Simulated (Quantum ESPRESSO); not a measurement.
# The valence band of TlClO3 as photoemission sees it

Aim: the valence spectrum of TlClO3 from He I to hard X-rays, and which orbitals make each feature.

Program: Quantum ESPRESSO 7.5. Level of theory: DFT, PBEsol, plane waves, ultrasoft GBRV pseudopotentials, scalar-relativistic, in the first sound run; inputs show where later runs differ. Results are calculated unless marked as measured.

Most raw output is cut from this account.

### Step 1. The structure

Symmetry: R3m, No. 160, trigonal system. Conventional cell: a = 6.116 Å, b = 6.116 Å, c = 8.726 Å, α = 90.00°, β = 90.00°, γ = 120.00°. Tl has 3 O at 3.01 Å nearest. Cl has 3 O at 1.51 Å nearest. O has 1 Cl at 1.51 Å nearest. Farther neighbours and most contacts between anions are not listed.

### Step 2. The base run: self-consistent run

First the self-consistent run; potential, DOS and bands follow from it in later steps.

The input, scf.in:

```
&control
  calculation = 'scf'
  prefix = 'pes'
  outdir = './tmp'
  pseudo_dir = './pp'
  tprnfor = .true.
  tstress = .true.
/
&system
  ibrav = 0
  nat = 5
  ntyp = 3
  ecutwfc = 40.0
  ecutrho = 200.0
  occupations = 'smearing'
  nbnd = 33
  smearing = 'fd'
  degauss = 0.00147
/
&electrons
  conv_thr = 3e-08
  mixing_beta = 0.5
  electron_maxstep = 120
/
ATOMIC_SPECIES
Tl 204.3800 tl_pbesol_v1.2.uspp.F.UPF
Cl 35.4500 cl_pbesol_v1.4.uspp.F.UPF
O 15.9990 o_pbesol_v1.2.uspp.F.UPF
CELL_PARAMETERS angstrom
 3.058187764 1.765645529 2.908599315
 -3.058187764 1.765645529 2.908599315
 0.000000000 -3.531291058 2.908599315
ATOMIC_POSITIONS crystal
Tl 0.999344000 0.999344000 0.999344000
Cl 0.511158000 0.511158000 0.511158000
O 0.444228000 0.841042000 0.444228000
O 0.444228000 0.444228000 0.841042000
O 0.841042000 0.444228000 0.444228000
K_POINTS automatic
6 6 6 0 0 0
```

Command:

```
> OMP_NUM_THREADS=1 mpirun -n 4 pw.x -nk 4 -in scf.in > scf.out
```

Elapsed: 12 s, on 4 MPI ranks of Arm Neoverse V2, shared host.

This step gave:

```
free energy       : -3731.7278 eV
Fermi energy      : 4.924 eV
pressure          : -2.338 GPa
gap on the k-mesh : 4.204 eV
```

At this level the gap is 4.20 eV on the k-mesh of the self-consistent run, which can miss the band edges.

### Step 3. The base run: levels for the DOS

The levels for the density of states are solved on the fixed potential, without another SCF cycle.

nscf.in, as its differences from scf.in of step 2:

```diff
@@ -1,3 +1,3 @@
 &control
-  calculation = 'scf'
+  calculation = 'nscf'
   prefix = 'pes'
@@ -5,4 +5,3 @@
   pseudo_dir = './pp'
-  tprnfor = .true.
-  tstress = .true.
+  verbosity = 'high'
 /
@@ -23,2 +22,3 @@
   electron_maxstep = 120
+  diago_full_acc = .true.
 /
@@ -39,2 +39,2 @@
 K_POINTS automatic
-6 6 6 0 0 0
+8 8 8 0 0 0
```

Command:

```
> OMP_NUM_THREADS=1 mpirun -n 4 pw.x -nk 4 -in nscf.in > nscf.out
```

Elapsed: 29 s, on 4 MPI ranks; 1.9 min of CPU time.

### Step 4. Projected DOS and spectra

projwfc.x splits the states by atom and shell, which the spectra need, since each shell has its own cross section.

The input, projwfc.in:

```
&projwfc
  prefix = 'pes'
  outdir = './tmp'
  filpdos = 'pes'
  ngauss = 0
  degauss = 0.00735
  DeltaE = 0.05
  Emin = -23.08
  Emax = 16.92
/
```

Command:

```
> OMP_NUM_THREADS=1 mpirun -n 4 projwfc.x -nk 4 -in projwfc.in > projwfc.out
```

Elapsed: 1.5 s, on 4 MPI ranks; 6 s of CPU time.

Numbers from this step:

| Item | Value |
| --- | --- |
| zero of energy | valence-band maximum |
| gap from the DOS mesh | 4.198 eV |
| share of occupied states in no projected shell | 0.012 of the occupied states in the window |

The DOS has structure finer than the step of the table below, so its rows give means over 1 eV, whole bins alone (the curve runs from -24.2 to 13.9 eV). Peaks (eV: height): total -23.9: 10.3, -18.8: 20.2, -8.9: 50.8, -6.3: 10.6; O 2p -6.3: 5.26, -2.7: 5.12, -1.4: 5.64, -0.5: 9.09; Tl 5d -8.9: 50.4; Cl 3p -18.8: 4.83, -6.9: 2.21, -6.3: 2.91, 6.4: 1.57; O 2s -23.9: 3.72, -18.8: 13.9, -10.7: 2.73, -6.3: 2.04.

DOS against E, zero at the valence-band maximum; means over each step; 7 of 8 lines; values in states/eV/cell:

| E (eV) | total | O 2p | Tl 5d | Cl 3p | O 2s | Tl 6s | Cl 3s |
| --- | --- | --- | --- | --- | --- | --- | --- |
| -20 | 0 | 0 | 0 | 0 | 0 | 0 | 0 |
| -19 | 4.00 | 0.198 | 0.00131 | 0.956 | 2.76 | 0.00195 | 5.2e-5 |
| -18 | 4.1e-4 | 2.0e-5 | 0 | 9.5e-5 | 2.8e-4 | 0 | 0 |
| -17 | 0 | 0 | 0 | 0 | 0 | 0 | 0 |
| -16 | 0 | 0 | 0 | 0 | 0 | 0 | 0 |
| -15 | 0 | 0 | 0 | 0 | 0 | 0 | 0 |
| -14 | 0 | 0 | 0 | 0 | 0 | 0 | 0 |
| -13 | 0 | 0 | 0 | 0 | 0 | 0 | 0 |
| -12 | 0 | 0 | 0 | 0 | 0 | 0 | 0 |
| -11 | 1.97 | 0.311 | 0.0173 | 0.186 | 0.913 | 0.00743 | 0.501 |
| -10 | 0.0269 | 0.00426 | 9.4e-5 | 0.00206 | 0.0128 | 3.1e-4 | 0.00701 |
| -9 | 10.0 | 0.0466 | 9.92 | 0.0210 | 0.0103 | 5.4e-4 | 0.00476 |
| -8 | 0 | 0 | 0 | 0 | 0 | 0 | 0 |
| -7 | 2.85 | 1.26 | 0.0342 | 1.01 | 0.401 | 0.0273 | 0.0132 |
| -6 | 3.15 | 1.57 | 0.0163 | 0.858 | 0.614 | 0.0210 | 0.0111 |
| -5 | 0 | 0 | 0 | 0 | 0 | 0 | 0 |
| -4 | 1.53 | 0.676 | 0.00133 | 0.0230 | 0.0183 | 0.753 | 0.00139 |
| -3 | 2.35 | 1.90 | 0.00347 | 0.0150 | 0.0115 | 0.231 | 0.00126 |
| -2 | 2.73 | 2.14 | 0.00410 | 0.0397 | 0.0158 | 0.351 | 0.00429 |
| -1 | 4.11 | 3.37 | 0.00505 | 0.0683 | 0.00819 | 0.470 | 0.0110 |
| 0 | 3.28 | 2.69 | 0.00167 | 0.198 | 0.00391 | 0.0916 | 0.143 |
| 1 | 0 | 0 | 0 | 0 | 0 | 0 | 0 |
| 2 | 0 | 0 | 0 | 0 | 0 | 0 | 0 |
| 3 | 0 | 0 | 0 | 0 | 0 | 0 | 0 |
| 4 | 0.323 | 0.0201 | 0 | 0.0212 | 0.0270 | 0.00191 | 0.00466 |
| 5 | 3.01 | 0.446 | 5.5e-4 | 0.387 | 0.176 | 0.0209 | 0.0266 |
| 6 | 4.50 | 0.992 | 5.1e-4 | 1.03 | 0.108 | 0.0108 | 0.0362 |
| 7 | 3.65 | 1.14 | 2.8e-4 | 0.733 | 0.0829 | 0.00664 | 0.236 |
| 8 | 0.519 | 0.199 | 0 | 0.0873 | 0.00993 | 6.3e-4 | 0.0633 |
| 9 | 0 | 0 | 0 | 0 | 0 | 0 | 0 |
| 10 | 0.505 | 0.0140 | 0 | 0.00517 | 0.00109 | 8.5e-5 | 0.00206 |
| 11 | 2.41 | 0.0557 | 0 | 0.0189 | 0.00366 | 5.1e-4 | 0.0104 |
| 12 | 2.27 | 0.0491 | 0 | 0.0117 | 0.00255 | 1.3e-4 | 0.00274 |
| 13 | 3.66 | 0.0872 | 0 | 0.0203 | 0.00565 | 3.3e-4 | 0.00626 |

Sums over each group's atoms; a table of it gives point samples, which can step over narrow peaks. Table of DOS of the group by E, zero at the valence-band maximum; values in states/eV:

| E (eV) | O3: O 2p | Tl1: Tl 5d | Cl2: Cl 3p | O3: O 2s | Tl1: Tl 6s | Cl2: Cl 3s | Tl1: Tl 6p |
| --- | --- | --- | --- | --- | --- | --- | --- |
| -24 | 0.745 | 5.4e-4 | 0.159 | 1.93 | 0.00336 | 2.37 | 0.122 |
| -23 | 0 | 0 | 0 | 0 | 0 | 0 | 0 |
| -22 | 0 | 0 | 0 | 0 | 0 | 0 | 0 |
| -21 | 0 | 0 | 0 | 0 | 0 | 0 | 0 |
| -20 | 0 | 0 | 0 | 0 | 0 | 0 | 0 |
| -19 | 0.209 | 0.00133 | 1.01 | 2.90 | 0.00245 | 5.0e-5 | 0.0394 |
| -18 | 0 | 0 | 0 | 0 | 0 | 0 | 0 |
| -17 | 0 | 0 | 0 | 0 | 0 | 0 | 0 |
| -16 | 0 | 0 | 0 | 0 | 0 | 0 | 0 |
| -15 | 0 | 0 | 0 | 0 | 0 | 0 | 0 |
| -14 | 0 | 0 | 0 | 0 | 0 | 0 | 0 |
| -13 | 0 | 0 | 0 | 0 | 0 | 0 | 0 |
| -12 | 0 | 0 | 0 | 0 | 0 | 0 | 0 |
| -11 | 0.288 | 0.0227 | 0.190 | 0.824 | 0.00298 | 0.445 | 0.0271 |
| -10 | 0 | 0 | 0 | 0 | 0 | 0 | 0 |
| -9 | 0.134 | 27.0 | 0.0603 | 0.0266 | 0.00152 | 0.0120 | 0.00711 |
| -8 | 0 | 0 | 0 | 0 | 0 | 0 | 0 |
| -7 | 1.64 | 0.0605 | 1.59 | 0.405 | 0.0647 | 0.0267 | 0.149 |
| -6 | 0.527 | 0.00505 | 0.281 | 0.205 | 0.00667 | 0.00381 | 0.00976 |
| -5 | 0 | 0 | 0 | 0 | 0 | 0 | 0 |
| -4 | 1.04 | 0.00216 | 0.0336 | 0.0254 | 1.22 | 0.00196 | 0.0429 |
| -3 | 1.19 | 0.00210 | 0.00884 | 0.00970 | 0.152 | 7.0e-4 | 0.0961 |
| -2 | 3.13 | 0.00493 | 0.0698 | 0.0285 | 0.630 | 0.00725 | 0.160 |
| -1 | 1.97 | 0.00190 | 0.0549 | 0.00714 | 0.619 | 0.00812 | 0.0755 |
| 0 | 1.29 | 7.5e-4 | 0.198 | 0.00375 | 0.0858 | 0.141 | 0.0448 |
| 1 | 0 | 0 | 0 | 0 | 0 | 0 | 0 |
| 2 | 0 | 0 | 0 | 0 | 0 | 0 | 0 |
| 3 | 0 | 0 | 0 | 0 | 0 | 0 | 0 |
| 4 | 3.8e-4 | 0 | 9.1e-4 | 0.00153 | 6.4e-6 | 1.7e-4 | 0.0115 |
| 5 | 0.517 | 6.3e-4 | 0.421 | 0.204 | 0.0274 | 0.0307 | 2.14 |
| 6 | 0.963 | 5.4e-4 | 1.05 | 0.101 | 0.0104 | 0.0291 | 1.83 |
| 7 | 0.944 | 2.4e-4 | 0.619 | 0.0719 | 0.00796 | 0.171 | 0.991 |
| 8 | 0.0789 | 0 | 0.0341 | 0.00332 | 3.9e-4 | 0.0247 | 0.0615 |
| 9 | 0 | 0 | 0 | 0 | 0 | 0 | 0 |
| 10 | 0.00896 | 0 | 0.00404 | 7.7e-4 | 2.8e-5 | 0.00112 | 0.00528 |
| 11 | 0.0433 | 0 | 0.0172 | 0.00355 | 4.0e-4 | 0.00870 | 0.0172 |
| 12 | 0.0503 | 0 | 0.0124 | 0.00274 | 1.4e-4 | 0.00345 | 0.0120 |
| 13 | 0.0867 | 0 | 0.0181 | 0.00597 | 3.4e-4 | 0.00536 | 0.0130 |

This run's widths, added to any smearing of the DOS itself: Gaussian 0.15 eV, Lorentzian 0.2 eV. The intensity by binding energy, zero at the valence-band maximum; values in % of the maximum within 13 eV:

| binding energy (eV) | 21.2 eV | 40.8 eV | 60 eV | 1486.7 eV | 5414.7 eV |
| --- | --- | --- | --- | --- | --- |
| -1 | 1.72 | 0.299 | 0.290 | 0.0441 | 0.0422 |
| 0 | 32.3 | 5.03 | 4.90 | 0.663 | 0.545 |
| 1 | 40.6 | 6.91 | 6.62 | 0.697 | 0.995 |
| 2 | 47.8 | 8.23 | 7.88 | 0.758 | 1.03 |
| 3 | 24.7 | 4.31 | 4.12 | 0.393 | 0.516 |
| 4 | 16.1 | 2.62 | 2.54 | 0.891 | 1.57 |
| 5 | 2.17 | 0.388 | 0.396 | 0.179 | 0.166 |
| 6 | 23.8 | 2.89 | 3.11 | 1.09 | 0.595 |
| 7 | 52.8 | 5.10 | 5.55 | 2.18 | 1.29 |
| 8 | - | 2.15 | 2.17 | 2.03 | 2.00 |
| 9 | - | 77.7 | 77.7 | 77.7 | 77.7 |
| 10 | - | 1.44 | 1.49 | 1.47 | 1.40 |
| 11 | - | 2.18 | 2.81 | 2.99 | 2.03 |
| 12 | - | 0.228 | 0.246 | 0.237 | 0.208 |
| 13 | - | 0.123 | 0.131 | 0.121 | 0.109 |
| 14 | - | 0.0826 | 0.0880 | 0.0798 | 0.0710 |
| 15 | - | 0.0628 | 0.0689 | 0.0624 | 0.0527 |
| 16 | - | 0.0554 | 0.0647 | 0.0600 | 0.0454 |
| 17 | - | 0.0657 | 0.0861 | 0.0843 | 0.0526 |
| 18 | - | 0.194 | 0.294 | 0.306 | 0.151 |
| 19 | - | 3.23 | 5.14 | 5.44 | 2.50 |
| 20 | - | 0.0971 | 0.143 | 0.149 | 0.0772 |
| 21 | - | 0.0445 | 0.0605 | 0.0627 | 0.0381 |
| 22 | - | 0.0405 | 0.0532 | 0.0593 | 0.0402 |
| 23 | - | 0.0957 | 0.128 | 0.164 | 0.116 |
| 24 | - | 3.04 | 4.17 | 5.61 | 3.98 |

Maxima picked by a test of local sharpness, so broad peaks and shoulders can be missing; peaks within 0.45 eV of a curve's cut are left out. Valence peaks, by row:

| photon energy (eV) | binding energy (eV) | height (% of the maximum within 13 eV) | main shell | its share (%) |
| --- | --- | --- | --- | --- |
| 21.2 | 6.377 | 100 | O 2p | 53.7 |
| 21.2 | 3.827 | 22.66 | O 2p | 86.52 |
| 21.2 | 2.677 | 54.95 | O 2p | 96.76 |
| 21.2 | 2.077 | 50.06 | O 2p | 94.16 |
| 21.2 | 1.427 | 65.89 | O 2p | 95.75 |
| 21.2 | 0.4266 | 99.97 | O 2p | 93.89 |
| 40.8 | 18.83 | 6.898 | O 2s | 79.6 |
| 40.8 | 10.78 | 4.135 | O 2p | 38.93 |
| 40.8 | 8.877 | 100 | Tl 5d | 99.59 |
| 40.8 | 6.377 | 11.52 | O 2p | 84.18 |
| 40.8 | 2.677 | 9.723 | O 2p | 98.7 |
| 40.8 | 2.077 | 8.629 | O 2p | 98.59 |
| 40.8 | 1.427 | 11.51 | O 2p | 98.92 |
| 40.8 | 0.4266 | 17.09 | O 2p | 99.12 |
| 60 | 18.83 | 10.98 | O 2s | 81.65 |
| 60 | 10.78 | 5.421 | O 2s | 45.94 |
| 60 | 8.877 | 100 | Tl 5d | 99.57 |
| 60 | 6.377 | 12.47 | O 2p | 74.08 |
| 60 | 2.677 | 9.267 | O 2p | 98.66 |
| 60 | 2.077 | 8.262 | O 2p | 98.09 |
| 60 | 1.427 | 10.99 | O 2p | 98.66 |
| 60 | 0.4266 | 16.41 | O 2p | 98.35 |
| 1487 | 18.83 | 11.63 | O 2s | 90.13 |
| 1487 | 10.78 | 5.851 | O 2s | 49.79 |
| 1487 | 8.877 | 100 | Tl 5d | 99.85 |
| 1487 | 6.377 | 4.094 | O 2s | 57.49 |
| 5415 | 18.83 | 5.33 | O 2s | 94.4 |
| 5415 | 8.877 | 100 | Tl 5d | 99.92 |

The intensity has structure finer than the step of the table below, so its rows give means over 1 eV, whole bins alone (the curve runs from -24.2 to 1.40 eV). Peaks (eV: height): Cl K-beta -18.8: 59.1, -6.6: 99.8; Cl K-beta, E along x -18.8: 88.4, -6.4: 77.0; Cl K-beta, E along y -18.8: 88.4, -6.4: 77.0; Cl K-beta, E along z -10.8: 35.8, -6.7: 155, -0.2: 38.7; Cl L2,3 -23.9: 99.7, -10.8: 55.6, -0.2: 16.2.

Shapes are the site's partial DOS without matrix elements, which overweights lines from ligand s bands. Table of intensity by emission energy less the core level's binding energy, zero at the valence-band maximum; means over each step; 7 of 9 lines; values in % of the unpolarised maximum:

| emission energy less the core level's binding energy (eV) | Cl K-beta | Cl K-beta, E along x | Cl K-beta, E along y | Cl K-beta, E along z | Cl L2,3 | O K | O K, E along x |
| --- | --- | --- | --- | --- | --- | --- | --- |
| -23 | 1.83 | 0.900 | 0.900 | 3.69 | 14.4 | 1.18 | 1.56 |
| -22 | 1.30 | 1.55 | 1.55 | 0.782 | 0.480 | 0.102 | 0.125 |
| -21 | 2.45 | 3.46 | 3.46 | 0.450 | 0.182 | 0.0832 | 0.0972 |
| -20 | 10.5 | 15.5 | 15.5 | 0.397 | 0.103 | 0.314 | 0.375 |
| -19 | 48.2 | 72.1 | 72.1 | 0.469 | 0.0743 | 3.63 | 4.40 |
| -18 | 22.5 | 33.6 | 33.6 | 0.461 | 0.0566 | 1.13 | 1.37 |
| -17 | 3.80 | 5.45 | 5.45 | 0.503 | 0.0502 | 0.106 | 0.118 |
| -16 | 1.62 | 2.12 | 2.12 | 0.622 | 0.0522 | 0.0826 | 0.0878 |
| -15 | 1.09 | 1.23 | 1.23 | 0.826 | 0.0637 | 0.0884 | 0.0920 |
| -14 | 0.998 | 0.894 | 0.894 | 1.21 | 0.0951 | 0.108 | 0.111 |
| -13 | 1.23 | 0.777 | 0.777 | 2.14 | 0.195 | 0.153 | 0.157 |
| -12 | 2.88 | 0.806 | 0.806 | 7.02 | 2.11 | 0.535 | 0.532 |
| -11 | 10.4 | 1.03 | 1.03 | 29.2 | 39.0 | 5.62 | 5.56 |
| -10 | 6.83 | 1.52 | 1.52 | 17.4 | 13.6 | 2.36 | 2.39 |
| -9 | 5.72 | 3.07 | 3.07 | 11.0 | 0.765 | 1.46 | 1.60 |
| -8 | 16.2 | 8.83 | 8.83 | 30.8 | 0.304 | 2.70 | 3.00 |
| -7 | 74.8 | 48.2 | 48.2 | 128 | 1.51 | 34.1 | 39.1 |
| -6 | 63.8 | 53.9 | 53.9 | 83.9 | 1.11 | 33.8 | 40.4 |
| -5 | 11.7 | 9.84 | 9.84 | 15.5 | 0.0851 | 3.47 | 3.92 |
| -4 | 5.04 | 3.80 | 3.80 | 7.54 | 0.178 | 16.5 | 18.2 |
| -3 | 4.04 | 2.87 | 2.87 | 6.38 | 0.241 | 44.0 | 47.3 |
| -2 | 5.39 | 4.43 | 4.43 | 7.29 | 0.555 | 65.8 | 56.8 |
| -1 | 9.56 | 4.66 | 4.66 | 19.3 | 4.41 | 84.6 | 72.8 |
| 0 | 11.6 | 1.63 | 1.63 | 31.4 | 11.5 | 58.1 | 46.6 |

Window up to 13.9 eV. Shell moments, by row:

| element | shell | occupied states an atom | centre of occupied part (eV) | rms width of occupied part (eV) | centre up to the window's top (eV) | rms width up to the window's top (eV) |
| --- | --- | --- | --- | --- | --- | --- |
| Tl | 5d | 10 | -8.878 | 0.365 | -8.876 | 0.4089 |
| Tl | 6s | 1.957 | -2.689 | 1.694 | -2.511 | 2.078 |
| Tl | 6p | 0.5965 | -5.732 | 6.765 | 4.737 | 4.218 |
| Cl | 3s | 1.581 | -16.96 | 8.313 | -12.17 | 12.21 |
| Cl | 3p | 3.437 | -9.964 | 6.301 | -3.369 | 9.424 |
| O | 2s | 1.829 | -15.65 | 5.95 | -14.12 | 7.98 |
| O | 2p | 4.808 | -3.39 | 4.25 | -1.612 | 5.525 |

The spectra weight each projected shell by its atomic cross section (Dirac–Hartree–Slater) and angular factor, for linear light with the analyser at 0° from the polarisation. Broadening, on top of any smearing of the DOS itself: a Gaussian of 0.15 eV and a Lorentzian of 0.2 eV plus 0 times the binding energy (full widths). Curves are cut 10 eV under the photon energy, above any shell that the free atom's threshold puts out of reach, or at the lower edge of the window: 7.9 eV at 21.2 eV, 24.2 eV at 40.8 eV, 24.2 eV at 60 eV, 24.2 eV at 1486.7 eV and 24.2 eV at 5414.7 eV. Dipole terms alone, which is rough above 3 keV; no background, satellites or final-state effects.

How the area divides among the shells (%):

| shell | 21.2 eV | 40.8 eV | 60 eV | 1486.7 eV | 5414.7 eV |
| --- | --- | --- | --- | --- | --- |
| Tl 5d | 0.0 | 50.0 | 48.5 | 73.0 | 80.4 |
| Tl 6s | 0.9 | 0.0 | 0.0 | 2.3 | 5.2 |
| Cl 3s | 0.0 | 0.7 | 1.2 | 5.5 | 5.1 |
| Cl 3p | 19.5 | 0.3 | 1.4 | 2.8 | 0.6 |
| O 2s | 0.0 | 5.4 | 8.5 | 14.9 | 7.9 |
| O 2p | 78.7 | 43.6 | 40.3 | 1.3 | 0.1 |

Cross sections used, in Mb an electron:

| shell | 21.2 eV | 40.8 eV | 60 eV | 1486.7 eV | 5414.7 eV |
| --- | --- | --- | --- | --- | --- |
| Tl 5d | - | 4.7 | 2.0 | 0.0032 | 1.7e-4 |
| Tl 6s | 0.21 | 0.022 | 0.017 | 4.1e-4 | 4.6e-5 |
| Cl 3s | - | 0.19 | 0.20 | 0.0012 | 5.8e-5 |
| Cl 3p | 2.7 | 0.12 | 0.18 | 3.8e-4 | 5.6e-6 |
| O 2s | - | 0.40 | 0.41 | 9.4e-4 | 2.4e-5 |
| O 2p | 2.7 | 1.6 | 0.89 | 6.3e-5 | 4.6e-7 |

### Step 5. The base run: bands

The bands are solved at chosen points on the fixed potential.

bands.in, as its differences from nscf.in of step 3:

```diff
@@ -1,3 +1,3 @@
 &control
-  calculation = 'nscf'
+  calculation = 'bands'
   prefix = 'pes'
@@ -38,3 +38,12 @@
 O 0.841042000 0.444228000 0.444228000
-K_POINTS automatic
-8 8 8 0 0 0
+K_POINTS crystal
+87
+ 0.00000000 0.00000000 0.00000000 1
+ 0.04166667 0.04166667 0.04166667 1
+ 0.08333333 0.08333333 0.08333333 1
+ 0.12500000 0.12500000 0.12500000 1
+ 0.16666667 0.16666667 0.16666667 1
+ 0.20833333 0.20833333 0.20833333 1
+ ! [... 79 more points ...]
+ 0.04166667 0.00000000 0.04166667 1
+ 0.00000000 0.00000000 0.00000000 1
```

Command:

```
> OMP_NUM_THREADS=1 mpirun -n 4 pw.x -nk 4 -in bands.in > bands.out
```

The job ended after 38 s (4 MPI ranks; 2.5 min of CPU time).

This step gave:

* gap on the path: 4.196 eV
* least direct gap on the path: 4.306 eV
* valence top on path: 0.0081 eV

The electronic bands at the labelled points (eV, zero at the valence-band maximum; v1 is the highest filled band, c1 the lowest empty one):

| point | v4 | v3 | v2 | v1 | c1 | c2 | c3 |
| --- | --- | --- | --- | --- | --- | --- | --- |
| Γ | -1.55 | -1.55 | -0.49 | -0.46 | 5.61 | 6.25 | 6.25 |
| halfway | -1.35 | -1.35 | -0.36 | -0.14 | 4.72 | 5.30 | 5.30 |
| T | -1.14 | -1.14 | -0.26 | 0.00 | 4.31 | 4.63 | 4.63 |
| halfway | -1.15 | -1.15 | -0.27 | 0.00 | 4.35 | 4.66 | 4.66 |
| H2 | -1.18 | -1.16 | -0.30 | -0.02 | 4.47 | 4.74 | 4.76 |
| jump to H0 | -1.18 | -1.16 | -0.30 | -0.02 | 4.47 | 4.74 | 4.76 |
| halfway | -1.53 | -0.70 | -0.49 | -0.24 | 4.98 | 5.44 | 5.93 |
| L | -1.43 | -0.59 | -0.51 | -0.22 | 4.20 | 5.89 | 6.48 |
| halfway | -1.49 | -1.03 | -0.48 | -0.40 | 5.04 | 6.11 | 6.36 |
| Γ | -1.55 | -1.55 | -0.49 | -0.46 | 5.61 | 6.25 | 6.25 |
| halfway | -1.55 | -0.71 | -0.51 | -0.37 | 5.33 | 5.51 | 6.44 |
| S0 | -1.40 | -0.94 | -0.45 | -0.19 | 4.96 | 5.29 | 5.74 |
| jump to S2 | -1.40 | -0.94 | -0.45 | -0.19 | 4.96 | 5.29 | 5.74 |
| halfway | -1.36 | -0.99 | -0.45 | -0.19 | 4.95 | 5.30 | 5.73 |
| F | -1.35 | -1.01 | -0.45 | -0.18 | 4.95 | 5.30 | 5.73 |
| halfway | -1.44 | -1.16 | -0.46 | -0.28 | 5.05 | 5.69 | 6.12 |
| Γ | -1.55 | -1.55 | -0.49 | -0.46 | 5.61 | 6.25 | 6.25 |

At this level the gap is 4.20 eV on the path.

On this path the gap is indirect, 4.20 eV, with the valence top between Γ and T and the conduction bottom at L. The least direct gap is 4.31 eV.

### Step 6. With spin–orbit coupling: self-consistent run

This step: DFT, PBEsol, plane waves, norm-conserving PseudoDojo pseudopotentials, with spin-orbit coupling (Quantum ESPRESSO 7.5).

Spin–orbit coupling splits and shifts levels of heavy atoms, so the bands are solved again with spinors.

scf.in, as its differences from that of step 2:

```diff
@@ -12,8 +12,10 @@
   ntyp = 3
-  ecutwfc = 40.0
-  ecutrho = 200.0
+  ecutwfc = 84.0
+  ecutrho = 336.0
   occupations = 'smearing'
-  nbnd = 33
+  nbnd = 66
   smearing = 'fd'
   degauss = 0.00147
+  noncolin = .true.
+  lspinorb = .true.
 /
@@ -25,5 +27,5 @@
 ATOMIC_SPECIES
-Tl 204.3800 tl_pbesol_v1.2.uspp.F.UPF
-Cl 35.4500 cl_pbesol_v1.4.uspp.F.UPF
-O 15.9990 o_pbesol_v1.2.uspp.F.UPF
+Tl 204.3800 Tl.upf
+Cl 35.4500 Cl.upf
+O 15.9990 O.upf
 CELL_PARAMETERS angstrom
```

Command:

```
> OMP_NUM_THREADS=1 mpirun -n 4 pw.x -nk 4 -in scf.in > scf.out
```

Elapsed: 2.6 min, on 4 MPI ranks; 11 min of CPU time.

Numbers from this step:

```yaml
free_energy: -3433.1728 eV
fermi_energy: 4.748 eV
pressure: -2.538 GPa
gap_on_the_k_mesh: 3.895 eV
```

The run ends at a pressure of -2.54 GPa, with forces up to 0.35 eV/Å.

### Step 7. With spin–orbit coupling: levels for the DOS

nscf.in, as its differences from that of step 3:

```diff
@@ -11,8 +11,10 @@
   ntyp = 3
-  ecutwfc = 40.0
-  ecutrho = 200.0
+  ecutwfc = 84.0
+  ecutrho = 336.0
   occupations = 'smearing'
-  nbnd = 33
+  nbnd = 66
   smearing = 'fd'
   degauss = 0.00147
+  noncolin = .true.
+  lspinorb = .true.
 /
@@ -25,5 +27,5 @@
 ATOMIC_SPECIES
-Tl 204.3800 tl_pbesol_v1.2.uspp.F.UPF
-Cl 35.4500 cl_pbesol_v1.4.uspp.F.UPF
-O 15.9990 o_pbesol_v1.2.uspp.F.UPF
+Tl 204.3800 Tl.upf
+Cl 35.4500 Cl.upf
+O 15.9990 O.upf
 CELL_PARAMETERS angstrom
```

Command:

```
> OMP_NUM_THREADS=1 mpirun -n 4 pw.x -nk 4 -in nscf.in > nscf.out
```

Wall time 6.1 min (4 MPI ranks).

### Step 8. Projected DOS and spectra

The input, projwfc.in:

```
&projwfc
  prefix = 'pes'
  outdir = './tmp'
  filpdos = 'pes'
  ngauss = 0
  degauss = 0.00588
  DeltaE = 0.05
  Emin = -23.25
  Emax = 16.75
/
```

Command:

```
> OMP_NUM_THREADS=1 mpirun -n 4 projwfc.x -nk 4 -in projwfc.in > projwfc.out
```

Wall time 3.7 s (4 MPI ranks).

This step gave:

- gap from the DOS mesh: 3.889 eV

Side by side:

| quantity | this run | base run | difference |
| --- | --- | --- | --- |
| gap from the DOS mesh (eV) | 3.889 | 4.198 | -0.309 |

The two runs differ clearly in the gap from the DOS mesh: 3.89 eV against 4.20 eV.

(Continued in part 2 of 2.)

[Logs are printed without paths, hosts, clocks, repeated set-up lines and the standing remarks that a program may print on its own settings, such as how far it seeks lower states.]

[Hosts, paths, dates, database ids (printed as entryN), source tags and the programs' standing remarks are cut or masked in the printed files.]

[Maps of the electrostatic potential energy from the unnamed code leave out the sawtooth potential of an applied field or a dipole correction, so their vacuum need not be flat; work functions include it.]

[Peak lists hold at most the 14 tallest peaks of each spectrum; further lines can be left out.]
